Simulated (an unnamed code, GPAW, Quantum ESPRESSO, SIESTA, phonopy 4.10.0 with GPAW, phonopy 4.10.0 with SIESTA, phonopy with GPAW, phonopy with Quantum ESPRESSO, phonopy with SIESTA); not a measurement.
# SnO (Romarchite): modes at Γ in several programs, part 2 of 2

Aim: the zone-centre modes of SnO (Romarchite) from the forces on displaced atoms, in more than one program.

Quantum ESPRESSO 7.5; DFT LDA, plane waves, GBRV ultrasoft pseudopotentials (first level; the others are named where they enter).

So far, highest optical zone-centre mode (no LO-TO term) (cm⁻¹): step 5 (force constants by phonopy, Quantum ESPRESSO LDA (own cell)) 476.

### 8. From forces to phonons, GPAW LDA

Level of this step: DFT LDA, scalar-relativistic, plane waves, GPAW PAW setups (phonopy 4.10.0 with GPAW).

phonons.py reads:

```python
import numpy as np
import phonopy

ph = phonopy.load('phonopy_disp.yaml', produce_fc=False, is_nac=False)
f = np.load('forces.npy')
ph.forces = f - f.mean(axis=1, keepdims=True)
ph.produce_force_constants()
ph.symmetrize_force_constants()
ph.run_qpoints([[0, 0, 0]])
print('THz', np.round(ph.qpoints.frequencies[0], 3))
ph.set_irreps([0, 0, 0], degeneracy_tolerance=0.05)
ph.show_irreps()
```

Launch:

```sh
python phonons.py
```

The log of the run:

```text
THz [-0.    -0.     0.     3.513  3.513  6.361  8.084  8.084 10.723 10.97
 14.074 14.074]

-------------------------------
  Irreducible representations
-------------------------------
q-point: [0. 0. 0.]
Point group: 4/mmm
Point group at q-point: 4/mmm

Original rotation matrices:

     1         2         3         4         5         6
 --------  --------  --------  --------  --------  --------
  1  0  0   0 -1  0  -1  0  0   0  1  0   1  0  0   0 -1  0
  0  1  0   1  0  0   0 -1  0  -1  0  0   0 -1  0  -1  0  0
  0  0  1   0  0  1   0  0  1   0  0  1   0  0 -1   0  0 -1

     7         8         9        10        11        12
 --------  --------  --------  --------  --------  --------
 -1  0  0   0  1  0  -1  0  0   0  1  0   1  0  0   0 -1  0
  0  1  0   1  0  0   0 -1  0  -1  0  0   0  1  0   1  0  0
  0  0 -1   0  0 -1   0  0 -1   0  0 -1   0  0 -1   0  0 -1

    13        14        15        16
 --------  --------  --------  --------
 -1  0  0   0  1  0   1  0  0   0 -1  0
  0  1  0   1  0  0   0 -1  0  -1  0  0
  0  0  1   0  0  1   0  0  1   0  0  1

Transformation matrix:

 1.000  0.000  0.000
 0.000  1.000  0.000
 0.000  0.000  1.000

Rotation matrices after transformation matrix:

     E        C4        C2        C4        C2'      C2''
 --------  --------  --------  --------  --------  --------
  1  0  0   0 -1  0  -1  0  0   0  1  0   1  0  0   0 -1  0
  0  1  0   1  0  0   0 -1  0  -1  0  0   0 -1  0  -1  0  0
  0  0  1   0  0  1   0  0  1   0  0  1   0  0 -1   0  0 -1

    C2'      C2''        i        S4        sgh       S4
 --------  --------  --------  --------  --------  --------
 -1  0  0   0  1  0  -1  0  0   0  1  0   1  0  0   0 -1  0
  0  1  0   1  0  0   0 -1  0  -1  0  0   0  1  0   1  0  0
  0  0 -1   0  0 -1   0  0 -1   0  0 -1   0  0 -1   0  0 -1

    sgv       sgd       sgv       sgd
 --------  --------  --------  --------
 -1  0  0   0  1  0   1  0  0   0 -1  0
  0  1  0   1  0  0   0 -1  0  -1  0  0
  0  0  1   0  0  1   0  0  1   0  0  1

Character table:

  1 (  -0.000): Not found. Try adjusting tolerance value in IRREPS.
    ( 3,   0.0) ( 1,   0.0) ( 1, 180.0) ( 1,   0.0) ( 1, 180.0) ( 1, 180.0)
    ( 1, 180.0) ( 1, 180.0) ( 3, 180.0) ( 1, 180.0) ( 1,   0.0) ( 1, 180.0)
    ( 1,   0.0) ( 1,   0.0) ( 1,   0.0) ( 1,   0.0)

  4 (   3.513): Eg
    ( 2,   0.0) ( 0,   0.0) ( 2, 180.0) ( 0,   0.0) ( 0,   0.0) ( 0,   0.0)
    ( 0,   0.0) ( 0,   0.0) ( 2,   0.0) ( 0,   0.0) ( 2, 180.0) ( 0,   0.0)
    ( 0,   0.0) ( 0,   0.0) ( 0,   0.0) ( 0,   0.0)

  6 (   6.361): A1g
    ( 1,   0.0) ( 1,   0.0) ( 1,   0.0) ( 1,   0.0) ( 1,   0.0) ( 1,   0.0)
    ( 1,   0.0) ( 1,   0.0) ( 1,   0.0) ( 1,   0.0) ( 1,   0.0) ( 1,   0.0)
    ( 1,   0.0) ( 1,   0.0) ( 1,   0.0) ( 1,   0.0)

  7 (   8.084): Eu
    ( 2,   0.0) ( 0,   0.0) ( 2, 180.0) ( 0,   0.0) ( 0,   0.0) ( 0,   0.0)
    ( 0,   0.0) ( 0,   0.0) ( 2, 180.0) ( 0,   0.0) ( 2,   0.0) ( 0,   0.0)
    ( 0,   0.0) ( 0,   0.0) ( 0,   0.0) ( 0,   0.0)

  9 (  10.723): B1g
    ( 1,   0.0) ( 1, 180.0) ( 1,   0.0) ( 1, 180.0) ( 1,   0.0) ( 1, 180.0)
    ( 1,   0.0) ( 1, 180.0) ( 1,   0.0) ( 1, 180.0) ( 1,   0.0) ( 1, 180.0)
    ( 1,   0.0) ( 1, 180.0) ( 1,   0.0) ( 1, 180.0)

 10 (  10.970): A2u
    ( 1,   0.0) ( 1,   0.0) ( 1,   0.0) ( 1,   0.0) ( 1, 180.0) ( 1, 180.0)
    ( 1, 180.0) ( 1, 180.0) ( 1, 180.0) ( 1, 180.0) ( 1, 180.0) ( 1, 180.0)
    ( 1,   0.0) ( 1,   0.0) ( 1,   0.0) ( 1,   0.0)

 11 (  14.074): Eg
    ( 2,   0.0) ( 0,   0.0) ( 2, 180.0) ( 0,   0.0) ( 0,   0.0) ( 0,   0.0)
    ( 0,   0.0) ( 0,   0.0) ( 2,   0.0) ( 0,   0.0) ( 2, 180.0) ( 0,   0.0)
    ( 0,   0.0) ( 0,   0.0) ( 0,   0.0) ( 0,   0.0)
```

Worked out from the results:

- highest optical zone-centre mode (no LO-TO term): 469.4 cm⁻¹
- lowest optical zone-centre mode: 117.2 cm⁻¹

No LO-TO term; unit eigenvectors of the mass-weighted matrix. The modes at Γ (shares of kinetic energy by element, %):

| mode | frequency (cm⁻¹) | Sn % | O % |
| --- | --- | --- | --- |
| 1 | 0.0 | 88 | 12 |
| 2 | 0.0 | 88 | 12 |
| 3 | 0.0 | 88 | 12 |
| 4 | 117.2 | 100 | 0 |
| 5 | 117.2 | 100 | 0 |
| 6 | 212.2 | 100 | 0 |
| 7 | 269.6 | 12 | 88 |
| 8 | 269.6 | 12 | 88 |
| 9 | 357.7 | 0 | 100 |
| 10 | 365.9 | 12 | 88 |
| 11 | 469.4 | 0 | 100 |
| 12 | 469.4 | 0 | 100 |

Displacements in mode 5 (117.2 cm⁻¹), the largest set to 1:
```
Sn1 -0.39  1.00  0.00
Sn2  0.39 -1.00  0.00
O3  -0.05 -0.14  0.00
O4   0.05  0.14  0.00
```

Displacements in mode 7 (269.6 cm⁻¹), the largest set to 1:
```
Sn1  0.00 -0.13  0.00
Sn2  0.00 -0.13  0.00
O3   0.03  1.00  0.00
O4   0.03  1.00  0.00
```

The highest optical mode goes from 476 cm⁻¹ in the first level to 469 cm⁻¹ in the same cell.

### 9. Side by side: Quantum ESPRESSO LDA GBRV ultrasoft 45 (own cell) and GPAW LDA 650

Modes are matched by rank at each shared wavevector, so modes of unlike symmetry can be paired where their order differs.

Worked out from the results:

```yaml
root_mean_square_difference: 6.33 cm⁻¹
largest_difference: 11.23 cm⁻¹
```

Mode numbers are those of the first run; the acoustic modes at Γ are left out. Frequencies side by side, by row:

| q (reciprocal lattice) | mode | Quantum ESPRESSO LDA GBRV ultrasoft 45 (own cell) (cm⁻¹) | GPAW LDA 650 (cm⁻¹) |
| --- | --- | --- | --- |
| 0 0 0 | 4 | 119 | 117.2 |
| 0 0 0 | 5 | 119 | 117.2 |
| 0 0 0 | 6 | 212.7 | 212.2 |
| 0 0 0 | 7 | 280.9 | 269.6 |
| 0 0 0 | 8 | 280.9 | 269.6 |
| 0 0 0 | 9 | 360.6 | 357.7 |
| 0 0 0 | 10 | 370.4 | 365.9 |
| 0 0 0 | 11 | 475.5 | 469.4 |
| 0 0 0 | 12 | 475.5 | 469.4 |

The largest difference on the solved modes is 11.2 cm⁻¹, 2.4 % of the first level's highest frequency, between 281 and 270 cm⁻¹ as paired by rank.

### 10. Relaxing the atoms, SIESTA LDA DZP

The cell is kept, and the atoms are brought to rest at this level, so that the force constants belong to its own geometry. Strictly confined atomic orbitals (DZP) keep the basis small; forces then carry an error of the basis and a ripple from the real-space grid.

This step: DFT LDA, numerical atomic orbitals (DZP), PseudoDojo norm-conserving pseudopotentials converted to PSML (SIESTA 5.4.2).

relax.py reads:

```python
import os
import numpy as np
from ase.io import read, write
from ase.units import Rydberg
from ase.calculators.siesta import Siesta
from ase.calculators.siesta.parameters import Species
from ase.constraints import FixSymmetry
from ase.optimize import BFGS

def calculator(label):
    return Siesta(label='siesta', directory=label, command='mpirun -n 4 siesta < PREFIX.fdf > PREFIX.out', xc='PW92', basis_set='DZP',
                  energy_shift=0.02 * Rydberg, mesh_cutoff=800 * Rydberg, spin='non-polarized', pseudo_path=os.path.abspath('pseudo'), symlink_pseudos=True,
                  species=[Species(symbol=e, basis_set='DZP', pseudopotential=e + '.psml') for e in ['Sn', 'O']],
                  fdf_arguments={'kgrid.MonkhorstPack': ['8 0 0 0.0', '0 8 0 0.0', '0 0 6 0.0'], 'SCF.DM.Tolerance': 1e-6, 'MaxSCFIterations': 200, 'SCF.MustConverge': True,
                                 'ElectronicTemperature': '0.1 eV', 'SCF.Mixer.Weight': 0.2, 'SCF.Mixer.History': 8, 'Diag.ParallelOverK': True,
                                 'Grid.CellSampling': ['0.5 0.5 0.0', '0.5 0.0 0.5', '0.0 0.5 0.5']})

atoms = read('POSCAR')
atoms.set_constraint(FixSymmetry(atoms, symprec=1e-3))
atoms.calc = calculator('relax')
opt = BFGS(atoms, trajectory='relax.traj')
if not opt.run(fmax=0.002, steps=80):
    raise RuntimeError('relaxation not converged')
print('cell', atoms.cell.cellpar().round(4), 'volume per atom', round(atoms.get_volume() / len(atoms), 4))
```

POSCAR reads:

```
Sn O 
 1.0000000000000000
     3.7664805999999995    0.0000000000000000    0.0000000000000000
     0.0000000000000000    3.7664805999999995    0.0000000000000000
     0.0000000000000000    0.0000000000000000    4.6368892999999991
 Sn  O  
   2   2
Direct
  0.5000000000000000  0.0000000000000000  0.2475074000000000
  0.0000000000000000  0.5000000000000000  0.7524925999999998
  0.0000000000000000  0.0000000000000000  0.0000000000000000
  0.5000000000000000  0.5000000000000000  0.0000000000000000
```

Launch:

```sh
python relax.py
```

The log of the run:

```text
[clock times left out]
Step          Energy          fmax
BFGS:    0    -5171.697522        0.265883
BFGS:    1    -5171.699246        0.188114
BFGS:    2    -5171.700991        0.002337
BFGS:    3    -5171.700991        0.000045
cell [ 3.7665  3.7665  4.6369 90.     90.     90.    ] volume per atom 16.4452
```

Step by step:

| step | energy less that of the first step (eV) | largest force (eV/Å) |
| --- | --- | --- |
| 1 | 0.0000 | 0.2659 |
| 2 | -0.0017 | 0.1881 |
| 3 | -0.0035 | 0.0023 |
| 4 | -0.0035 | 0.0000 |

The atoms that moved most (Å):

| atom | dx | dy | dz | length |
| --- | --- | --- | --- | --- |
| Sn1 | 0.000 | 0.000 | 0.013 | 0.013 |
| Sn2 | 0.000 | 0.000 | -0.013 | 0.013 |

Final coordinates:

```
CELL_PARAMETERS angstrom
3.76648 0.00000 0.00000
0.00000 3.76648 0.00000
0.00000 0.00000 4.63689
ATOMIC_POSITIONS crystal
Sn 0.50000 0.00000 0.25033
Sn 0.00000 0.50000 0.74967
O 0.00000 0.00000 0.00000
O 0.50000 0.50000 0.00000
```

The free energy falls by 0.9 meV an atom, and the optimiser's largest gradient ends at 4.5e-5 eV/Å.

### 11. Displaced cells, SIESTA LDA DZP

forces.py reads:

```python
import os
import numpy as np
from ase.io import read, write
from ase.units import Rydberg
from ase.calculators.siesta import Siesta
from ase.calculators.siesta.parameters import Species
from glob import glob

def calculator(label):
    return Siesta(label='siesta', directory=label, command='mpirun -n 4 siesta < PREFIX.fdf > PREFIX.out', xc='PW92', basis_set='DZP',
                  energy_shift=0.02 * Rydberg, mesh_cutoff=800 * Rydberg, spin='non-polarized', pseudo_path=os.path.abspath('pseudo'), symlink_pseudos=True,
                  species=[Species(symbol=e, basis_set='DZP', pseudopotential=e + '.psml') for e in ['Sn', 'O']],
                  fdf_arguments={'kgrid.MonkhorstPack': ['8 0 0 0.0', '0 8 0 0.0', '0 0 6 0.0'], 'SCF.DM.Tolerance': 1e-6, 'MaxSCFIterations': 200, 'SCF.MustConverge': True,
                                 'ElectronicTemperature': '0.1 eV', 'SCF.Mixer.Weight': 0.2, 'SCF.Mixer.History': 8, 'Diag.ParallelOverK': True,
                                 'Grid.CellSampling': ['0.5 0.5 0.0', '0.5 0.0 0.5', '0.0 0.5 0.5']})

forces = []
for name in sorted(glob('POSCAR-*')):
    atoms = read(name, format='vasp')
    atoms.calc = calculator(name.replace('POSCAR', 'disp'))
    forces.append(atoms.get_forces())
    print(name, 'energy', round(atoms.get_potential_energy(), 6), 'eV  largest force', round(float(abs(forces[-1]).max()), 5), 'eV/A', flush=True)
np.save('forces.npy', np.array(forces))
```

POSCAR, as its differences from that of step 10:

```diff
@@ -8,4 +8,4 @@
 Direct
-  0.5000000000000000  0.0000000000000000  0.2475074000000000
-  0.0000000000000000  0.5000000000000000  0.7524925999999998
+  0.5000000000000000  0.0000000000000000  0.2503329000000000
+  0.0000000000000000  0.5000000000000000  0.7496671000000000
   0.0000000000000000  0.0000000000000000  0.0000000000000000
```

displace.py reads:

```python
import phonopy
from phonopy.interface.calculator import read_crystal_structure, write_supercells_with_displacements

cell, info = read_crystal_structure('POSCAR', interface_mode='vasp')
ph = phonopy.Phonopy(cell, supercell_matrix=[1, 1, 1], primitive_matrix='P')
ph.generate_displacements(distance=0.02)
write_supercells_with_displacements('vasp', ph.supercell, ph.supercells_with_displacements)
ph.save('phonopy_disp.yaml')
print(len(ph.supercells_with_displacements), 'displaced supercells of', len(ph.supercell), 'atoms')
```

Launch:

```sh
python displace.py
python forces.py
```

The log of the run:

```text
POSCAR-001 energy -5171.689997 eV  largest force 0.2101 eV/A
POSCAR-002 energy -5171.691168 eV  largest force 0.21888 eV/A
POSCAR-003 energy -5171.691011 eV  largest force 0.12298 eV/A
POSCAR-004 energy -5171.691074 eV  largest force 0.11855 eV/A
```

Worked out from the results:

```
net force left over, by displaced cell : 1.80e-4, 3.70e-4, 2.10e-4, 2.10e-4 eV/Å
```

The largest force components lie between 0.12 and 0.22 eV/Å.

### 12. Force constants by phonopy, SIESTA LDA DZP

phonons.py is that of step 8.

Launch:

```sh
python phonons.py
```

The log of the run:

```text
THz [-0.    -0.     0.     3.591  3.591  6.443  9.184  9.184 11.116 11.38
 14.524 14.524]

-------------------------------
  Irreducible representations
-------------------------------
q-point: [0. 0. 0.]
Point group: 4/mmm
Point group at q-point: 4/mmm

Original rotation matrices:

     1         2         3         4         5         6
 --------  --------  --------  --------  --------  --------
  1  0  0   0 -1  0  -1  0  0   0  1  0   1  0  0   0 -1  0
  0  1  0   1  0  0   0 -1  0  -1  0  0   0 -1  0  -1  0  0
  0  0  1   0  0  1   0  0  1   0  0  1   0  0 -1   0  0 -1

     7         8         9        10        11        12
 --------  --------  --------  --------  --------  --------
[...]
13        14        15        16
 --------  --------  --------  --------
 -1  0  0   0  1  0   1  0  0   0 -1  0
  0  1  0   1  0  0   0 -1  0  -1  0  0
  0  0  1   0  0  1   0  0  1   0  0  1

Transformation matrix:

 1.000  0.000  0.000
 0.000  1.000  0.000
 0.000  0.000  1.000

Rotation matrices after transformation matrix:

     E        C4        C2        C4        C2'      C2''
[...]
0  0 -1   0  0 -1   0  0 -1   0  0 -1   0  0 -1   0  0 -1

    sgv       sgd       sgv       sgd
 --------  --------  --------  --------
 -1  0  0   0  1  0   1  0  0   0 -1  0
  0  1  0   1  0  0   0 -1  0  -1  0  0
  0  0  1   0  0  1   0  0  1   0  0  1

Character table:

  1 (  -0.000): Not found. Try adjusting tolerance value in IRREPS.
    ( 3,   0.0) ( 1,   0.0) ( 1, 180.0) ( 1,   0.0) ( 1, 180.0) ( 1, 180.0)
    ( 1, 180.0) ( 1, 180.0) ( 3, 180.0) ( 1, 180.0) ( 1,   0.0) ( 1, 180.0)
    ( 1,   0.0) ( 1,   0.0) ( 1,   0.0) ( 1,   0.0)

  4 (   3.591): Eg
    ( 2,   0.0) ( 0,   0.0) ( 2, 180.0) ( 0,   0.0) ( 0,   0.0) ( 0,   0.0)
[...]
( 0,   0.0) ( 0,   0.0) ( 0,   0.0) ( 0,   0.0)

  6 (   6.443): A1g
[...]
( 1,   0.0) ( 1,   0.0) ( 1,   0.0) ( 1,   0.0)

  7 (   9.184): Eu
[...]
( 0,   0.0) ( 0,   0.0) ( 0,   0.0) ( 0,   0.0)

  9 (  11.116): B1g
[...]
( 1,   0.0) ( 1, 180.0) ( 1,   0.0) ( 1, 180.0)

 10 (  11.380): A2u
[...]
( 1,   0.0) ( 1,   0.0) ( 1,   0.0) ( 1,   0.0)

 11 (  14.524): Eg
    ( 2,   0.0) ( 0,   0.0) ( 2, 180.0) ( 0,   0.0) ( 0,   0.0) ( 0,   0.0)
    ( 0,   0.0) ( 0,   0.0) ( 2,   0.0) ( 0,   0.0) ( 2, 180.0) ( 0,   0.0)
    ( 0,   0.0) ( 0,   0.0) ( 0,   0.0) ( 0,   0.0)
```

Numbers from this step:

```
highest optical zone-centre mode (no LO-TO term) : 484.4 cm⁻¹
lowest optical zone-centre mode                  : 119.8 cm⁻¹
```

No LO-TO term; unit eigenvectors of the mass-weighted matrix. The modes at Γ (shares of kinetic energy by element, %):

| mode | frequency (cm⁻¹) | Sn % | O % |
| --- | --- | --- | --- |
| 1 | 0.0 | 88 | 12 |
| 2 | 0.0 | 88 | 12 |
| 3 | 0.0 | 88 | 12 |
| 4 | 119.8 | 99 | 1 |
| 5 | 119.8 | 99 | 1 |
| 6 | 214.9 | 100 | 0 |
| 7 | 306.4 | 12 | 88 |
| 8 | 306.4 | 12 | 88 |
| 9 | 370.8 | 0 | 100 |
| 10 | 379.6 | 12 | 88 |
| 11 | 484.4 | 1 | 99 |
| 12 | 484.4 | 1 | 99 |

The highest optical mode goes from 476 cm⁻¹ in the first level to 484 cm⁻¹ in the same cell.

### 13. The two compared: Quantum ESPRESSO LDA GBRV ultrasoft 45 (own cell) and SIESTA LDA DZP

Modes are paired by rank here, not by symmetry.

Worked out from the results:

| Quantity | Value |
| --- | --- |
| root-mean-square difference | 13.55 cm⁻¹ |
| largest difference | 25.48 cm⁻¹ |

Mode numbers are those of the first run; the acoustic modes at Γ are left out. Frequencies side by side, by row:

| q (reciprocal lattice) | mode | Quantum ESPRESSO LDA GBRV ultrasoft 45 (own cell) (cm⁻¹) | SIESTA LDA DZP (cm⁻¹) |
| --- | --- | --- | --- |
| 0 0 0 | 4 | 119 | 119.8 |
| 0 0 0 | 5 | 119 | 119.8 |
| 0 0 0 | 6 | 212.7 | 214.9 |
| 0 0 0 | 7 | 280.9 | 306.4 |
| 0 0 0 | 8 | 280.9 | 306.4 |
| 0 0 0 | 9 | 360.6 | 370.8 |
| 0 0 0 | 10 | 370.4 | 379.6 |
| 0 0 0 | 11 | 475.5 | 484.4 |
| 0 0 0 | 12 | 475.5 | 484.4 |

The largest difference on the solved modes is 25.5 cm⁻¹, 5.4 % of the first level's highest frequency, between 281 and 306 cm⁻¹ as paired by rank.

### 14. The ladder

Results are set side by side.

Optical modes at the zone centre, no LO-TO term. Levels:

| level | volume (Å³/atom) | highest (cm⁻¹) | median (cm⁻¹) | lowest optical (cm⁻¹) | imaginary modes |
| --- | --- | --- | --- | --- | --- |
| Quantum ESPRESSO LDA GBRV ultrasoft 45 (own cell) | 16.45 | 475.5 | 280.9 | 119 | 0 |
| GPAW LDA 650 | 16.45 | 469.4 | 269.6 | 117.2 | 0 |
| SIESTA LDA DZP | 16.45 | 484.4 | 306.4 | 119.8 | 0 |

The highest mode spans 469.4 to 484.4 cm⁻¹ over the rows.

### 15. Summary of results

* space group after relaxation: P4/nmm
* highest and lowest optical mode, Quantum ESPRESSO LDA GBRV ultrasoft 45 (own cell): 476 and 119 cm⁻¹
* highest and lowest optical mode, GPAW LDA 650: 469 and 117 cm⁻¹
* highest and lowest optical mode, SIESTA LDA DZP: 484 and 120 cm⁻¹
* highest optical zone-centre mode (no LO-TO term) (first level): 475.5 cm⁻¹

In words: With Quantum ESPRESSO LDA the optical modes of SnO (Romarchite) at the zone centre run from 119 to 476 cm⁻¹, so it is stable at Γ. Without the LO-TO term the highest polar mode is the transverse one. In the first level's cell, GPAW LDA 650 misses Quantum ESPRESSO LDA GBRV ultrasoft 45 by 1.3 %, and SIESTA LDA DZP, the farthest, misses it by 2.8 % of its highest frequency (root mean square). GPAW LDA 650 and SIESTA LDA DZP stand 4.2 % apart by the same measure. Where modes are paired by rank, a crossing of modes can hide larger changes than these shares show. No row of the table has an imaginary mode at the zone centre; other wavevectors were not solved. No LO-TO term was added to the displaced-cell results, so polar modes near Γ lack their splitting. These are harmonic frequencies at zero temperature: anharmonic shifts and linewidths and thermal expansion are left out. The unnamed code's run uses PAW files made for PBE under another functional. The electrons are smeared by 0.1 eV in the forces, which acts like an electron temperature; in a metal or semimetal, modes can move by several per cent with it and with the k mesh.

[Host names and launcher messages were left out of these logs when they were recorded.]

[Logs are printed without paths, hosts, clocks, repeated set-up lines and the standing remarks that a program may print on its own settings, such as how far it seeks lower states.]

[Hosts, paths, dates, database ids (printed as entryN), source tags and the programs' standing remarks are cut or masked in the printed files.]
